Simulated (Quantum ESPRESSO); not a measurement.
# Carriers in HfO2, part 4 of 5

Wanted: the gap, valleys, effective masses and constant-relaxation-time transport of HfO2.

Quantum ESPRESSO 7.5; DFT LDA, scalar-relativistic, plane waves, PseudoDojo norm-conserving pseudopotentials.

So far, gap on the ground-state mesh (eV): step 2 (a first look on a coarse mesh) 3.56; step 3 (ground state) 3.56.

## Step 7: Effective masses

The curvature is taken from levels at small steps around each extremum, in 13 directions and at two step lengths.

File bands.in:

```
 &control
  verbosity = 'high'
    calculation='bands',
    prefix='x',
    outdir='./tmp',
    pseudo_dir='./pseudo',
 /
 &system
  nbnd = 21
    ibrav=0,
    nat=3,
    ntyp=2,
    ecutwfc=84.0,
    occupations='fixed',
 /
 &electrons
  diago_full_acc = .true.
  diago_thr_init = 1.0d-9
    conv_thr=1.0d-12,
    mixing_beta=0.7,
    electron_maxstep=100,
 /
ATOMIC_SPECIES
 Hf    178.4900  Hf.upf
 O      15.9990  O.upf
CELL_PARAMETERS angstrom
     0.000000000    2.557500000    2.557500000
     2.557500000    0.000000000    2.557500000
     2.557500000    2.557500000    0.000000000
ATOMIC_POSITIONS crystal
 Hf     0.000000000   0.000000000   0.000000000
 O      0.250000000   0.250000000   0.250000000
 O      0.750000000   0.750000000   0.750000000
K_POINTS crystal
 265
   0.000000000 -0.500000000 -0.500000000 1
   0.000000000 -0.483718449 -0.483718449 1
   0.016281551 -0.500000000 -0.483718449 1
   0.016281551 -0.483718449 -0.500000000 1
   0.011512795 -0.488487205 -0.476974410 1
  -0.011512795 -0.488487205 -0.500000000 1
   0.011512795 -0.476974410 -0.488487205 1
  -0.011512795 -0.500000000 -0.488487205 1
      [... 257 more points cut here ...]
```

The run is started by

```console
OMP_NUM_THREADS=1 mpirun -n 4 pw.x -nk 4 -in bands.in > bands.out
```

What it wrote:

```text
[banner, memory and clock lines left out]
Program PWSCF v.7.5

     Atomic positions and unit cell read from directory:
     ./tmp/x.save/

     Message from routine setup:
     using ibrav=0 with symmetry is DISCOURAGED, use correct ibrav instead

     G-vector sticks info

     bravais-lattice index     =            0
     lattice parameter (alat)  =       6.8349  a.u.
     unit-cell volume          =     225.7738 (a.u.)^3
     number of atoms/cell      =            3
     number of atomic types    =            2
     number of electrons       =        24.00
     number of Kohn-Sham states=           21
     kinetic-energy cutoff     =      84.0000  Ry
     charge density cutoff     =     336.0000  Ry
     Exchange-correlation= SLA  PW   NOGX NOGC
                           (   1   4   0   0   0   0   0)

     celldm(1)=   6.834858  celldm(2)=   0.000000  celldm(3)=   0.000000
     celldm(4)=   0.000000  celldm(5)=   0.000000  celldm(6)=   0.000000

     crystal axes: (cart. coord. in units of alat)
               a(1) = (   0.000000   0.707107   0.707107 )
               a(2) = (   0.707107   0.000000   0.707107 )
               a(3) = (   0.707107   0.707107   0.000000 )

     reciprocal axes: (cart. coord. in units 2 pi/alat)
               b(1) = ( -0.707107  0.707107  0.707107 )
               b(2) = (  0.707107 -0.707107  0.707107 )
               b(3) = (  0.707107  0.707107 -0.707107 )

     PseudoPot. # 1 for Hf read from file:
     ./pseudo/Hf.upf
     Pseudo is Norm-conserving + core correction, Zval = 12.0
     Using radial grid of 1618 points,  8 beta functions with:
                l(1) =   0
                l(2) =   0
                l(3) =   1
                l(4) =   1
                l(5) =   2
                l(6) =   2
                l(7) =   3
                l(8) =   3

     PseudoPot. # 2 for O  read from file:
     ./pseudo/O.upf
     Pseudo is Norm-conserving + core correction, Zval =  6.0
     Using radial grid of  926 points,  5 beta functions with:
                l(1) =   0
                l(2) =   0
                l(3) =   1
                l(4) =   1
                l(5) =   2

     atomic species   valence    mass     pseudopotential
     Hf               12.00   178.49000     Hf( 1.00)
     O                 6.00    15.99900     O ( 1.00)

     48 Sym. Ops., with inversion, found

   Cartesian axes

     site n.     atom                  positions (alat units)
         1        Hf     tau(   1) = (   0.0000000   0.0000000   0.0000000  )
         2        O      tau(   2) = (   0.3535534   0.3535534   0.3535534  )
         3        O      tau(   3) = (   1.0606602   1.0606602   1.0606602  )

   Crystallographic axes

     site n.     atom                  positions (cryst. coord.)
         1        Hf     tau(   1) = (  0.0000000  0.0000000  0.0000000  )
         2        O      tau(   2) = (  0.2500000  0.2500000  0.2500000  )
         3        O      tau(   3) = (  0.7500000  0.7500000  0.7500000  )

     number of k points=   265
                       cart. coord. in units 2pi/alat
        k(    1) = (  -0.7071068   0.0000000   0.0000000), wk =   0.0075472
        k(    2) = (  -0.6840812   0.0000000  -0.0000000), wk =   0.0075472
        k(    3) = (  -0.7071068   0.0230256  -0.0000000), wk =   0.0075472
        k(    4) = (  -0.7071068   0.0000000   0.0230256), wk =   0.0075472
        k(    5) = (  -0.6908252   0.0162816   0.0000000), wk =   0.0075472
        k(    6) = (  -0.6908252  -0.0162816   0.0000000), wk =   0.0075472
        [...]

                       cryst. coord.
        k(    1) = (   0.0000000  -0.5000000  -0.5000000), wk =   0.0075472
        k(    2) = (  -0.0000000  -0.4837184  -0.4837184), wk =   0.0075472
        k(    3) = (   0.0162816  -0.5000000  -0.4837184), wk =   0.0075472
        k(    4) = (   0.0162816  -0.4837184  -0.5000000), wk =   0.0075472
        k(    5) = (   0.0115128  -0.4884872  -0.4769744), wk =   0.0075472
        k(    6) = (  -0.0115128  -0.4884872  -0.5000000), wk =   0.0075472
        [...]

     Dense  grid:    23505 G-vectors     FFT dimensions: (  40,  40,  40)

     Dynamical RAM for                 wfc:       0.94 MB

     Dynamical RAM for     wfc (w. buffer):       0.94 MB

     Dynamical RAM for           str. fact:       0.72 MB

     Dynamical RAM for           local pot:       0.00 MB

     Dynamical RAM for          nlocal pot:       2.60 MB

     Dynamical RAM for                qrad:       7.06 MB

     Dynamical RAM for          rho,v,vnew:       2.54 MB

     Dynamical RAM for           G-vectors:       1.52 MB

     Dynamical RAM for          h,s,v(r/c):       0.08 MB

     Dynamical RAM for          <psi|beta>:       0.02 MB

     Dynamical RAM for                 psi:       1.88 MB

     Dynamical RAM for                hpsi:       1.88 MB

     Dynamical RAM for      wfcinit/wfcrot:       1.89 MB

     The potential is recalculated from file :
     ./tmp/x.save/charge-density

     Starting wfcs are   18 randomized atomic wfcs +    3 random wfcs

     Band Structure Calculation
     Davidson diagonalization with overlap

     Computing kpt #:     1  of    67 on this pool

     Computing kpt #:     2  of    67 on this pool

     Computing kpt #:     3  of    67 on this pool

     Computing kpt #:     4  of    67 on this pool

     Computing kpt #:     5  of    67 on this pool

     Computing kpt #:     6  of    67 on this pool

     Computing kpt #:     7  of    67 on this pool

     Computing kpt #:     8  of    67 on this pool

     Computing kpt #:     9  of    67 on this pool

     Computing kpt #:    10  of    67 on this pool

     Computing kpt #:    11  of    67 on this pool

     Computing kpt #:    12  of    67 on this pool

     Computing kpt #:    13  of    67 on this pool

     Computing kpt #:    14  of    67 on this pool

     Computing kpt #:    15  of    67 on this pool

     Computing kpt #:    16  of    67 on this pool

[...]
Computing kpt #:    60  of    67 on this pool

     Computing kpt #:    61  of    67 on this pool

     Computing kpt #:    62  of    67 on this pool

     Computing kpt #:    63  of    67 on this pool

     Computing kpt #:    64  of    67 on this pool

     Computing kpt #:    65  of    67 on this pool

     Computing kpt #:    66  of    67 on this pool

     Computing kpt #:    67  of    67 on this pool

     ethr =  1.00E-09,  avg # of iterations = 28.2

     End of band structure calculation

          k =-0.7071 0.0000 0.0000 (  2954 PWs)   bands (ev):

   -49.6426 -18.5473 -18.2511 -18.2511  -4.9983  -4.6411   5.1151   8.0903
     8.0903   9.9950   9.9950  11.5132  15.0737  16.7759  17.9162  19.4016
    19.4016  24.2548  24.6865  25.9959  28.2185

          k =-0.6841 0.0000-0.0000 (  2950 PWs)   bands (ev):

   -49.6426 -18.5463 -18.2508 -18.2508  -4.9955  -4.6478   5.1269   8.0800
     8.0800  10.0043  10.0043  11.4920  15.0788  16.7707  17.9348  19.4032
    19.4032  24.0167  24.9008  26.0232  28.2136

          k =-0.7071 0.0230-0.0000 (  2950 PWs)   bands (ev):

   -49.6426 -18.5466 -18.2519 -18.2511  -4.9973  -4.6420   5.1210   8.0794
     8.0948   9.9894   9.9963  11.5113  15.0822  16.7751  17.9177  19.3922
    19.4031  24.2730  24.6802  25.9668  28.2168

          k =-0.7071 0.0000 0.0230 (  2950 PWs)   bands (ev):

   -49.6426 -18.5466 -18.2519 -18.2511  -4.9973  -4.6420   5.1210   8.0794
     8.0948   9.9894   9.9963  11.5113  15.0822  16.7751  17.9177  19.3922
    19.4031  24.2730  24.6802  25.9668  28.2168

     [... levels at further points cut ...]
          k = 0.0266-0.2069 0.1550 (  2916 PWs)   bands (ev):

   -49.6539 -18.2782 -18.1766 -18.1517  -6.2106  -4.1239   6.5541   6.7366
     7.4271   9.3698  10.0900  10.9166  15.6029  15.9493  18.2730  20.3639
    20.6746  21.1600  24.2851  26.2338  26.6826

     XML data file, pseudopotentials, collected wavefunctions
```

Elapsed: 26 s, on 4 MPI ranks of Intel Xeon 6975P-C (Granite Rapids), shared host; peak memory 0.08 GiB.

Numbers from this step:

```
gap                             : 3.560 eV
least direct gap at the extrema : 3.560 eV
```

Principal masses from central differences at 0.008 and 0.03 1/Å; none where several bands meet, where no mass tensor could be fitted or where the gap at the point is too small for a parabola; 0.04 and 0.08 1/Å away from Γ, extrapolated to zero step, since the plane-wave count jumps with k. Band extrema:

```
      band     point       k1      k2       k3  valleys in the zone  degeneracy  E - E_VBM (eV)  direct gap there (eV)  m1 (m_e)  m2 (m_e)  m3 (m_e)  DOS mass of one valley (m_e)  conductivity mass (m_e)  non-parabolicity (1/eV)
conduction         X        0     0.5      0.5                    3           1            3.56                   3.56     0.713     0.713      1.18                         0.844                    0.822                        -
conduction         Γ        0       0        0                    1           2            3.69                  4.292         -         -         -                             -                        -                        -
conduction  Γ-K 0.68        0  0.2565  -0.2565                   12           1           4.125                  4.857      1.02      1.83      2.79                          1.73                     1.59                        -
   valence         X        0     0.5      0.5                    3           1               0                   3.56     0.286      3.13      3.13                          1.41                    0.725                        -
   valence  Γ-K 0.34  9.00e-4  0.1284  -0.1275                   12           1         -0.5686                  4.641     0.312      6.15      6.62                          2.33                    0.853                        -
```

Cartesian directions of the cell. Directional masses, by row:

```
      band     point  branch from the edge  offset from the edge (eV)  m along 100 (m_e)  m along 010 (m_e)  m along 001 (m_e)  m along 110 (m_e)  m along 101 (m_e)  m along 011 (m_e)  m along 111 (m_e)
conduction         X                     1                          0               1.18              0.713              0.713               0.89               0.89              0.713              0.822
conduction         Γ                     1                          0               1.82               1.82               1.82               1.12               1.12               1.12              0.807
conduction         Γ                     2                          0              0.517              0.517              0.517              0.631              0.631              0.631              0.807
conduction  Γ-K 0.68                     1                          0               1.83               1.49               1.49               1.64               1.64               1.02               1.19
   valence         X                     1                          0              0.286               3.13               3.13              0.523              0.523               3.13              0.725
   valence  Γ-K 0.34                     1                          0              0.312               6.45               6.32              0.596              0.595               6.63              0.856
```

The band alignment (eV, zero at the valence-band maximum):

```
                     energy (eV)
       conduction X         3.56
       conduction Γ         3.69
       conduction Γ         3.69
conduction Γ-K 0.68         4.12
          valence X         0.00
   valence Γ-K 0.34        -0.57
```

The refined gap is 3.560 eV, within a few meV of the value on the ground-state mesh. Spin–orbit coupling is left out, and with these heavy atoms it can move the edges and change the masses.

(Continued in part 5 of 5.)

[Launcher and loader lines and one remark on files are left out of these logs.]

[Logs are printed without paths, hosts, clocks, repeated set-up lines and the standing remarks that a program may print on its own settings, such as how far it seeks lower states.]

[Hosts, paths, dates, database ids (printed as entryN), source tags and the programs' standing remarks are cut or masked in the printed files.]
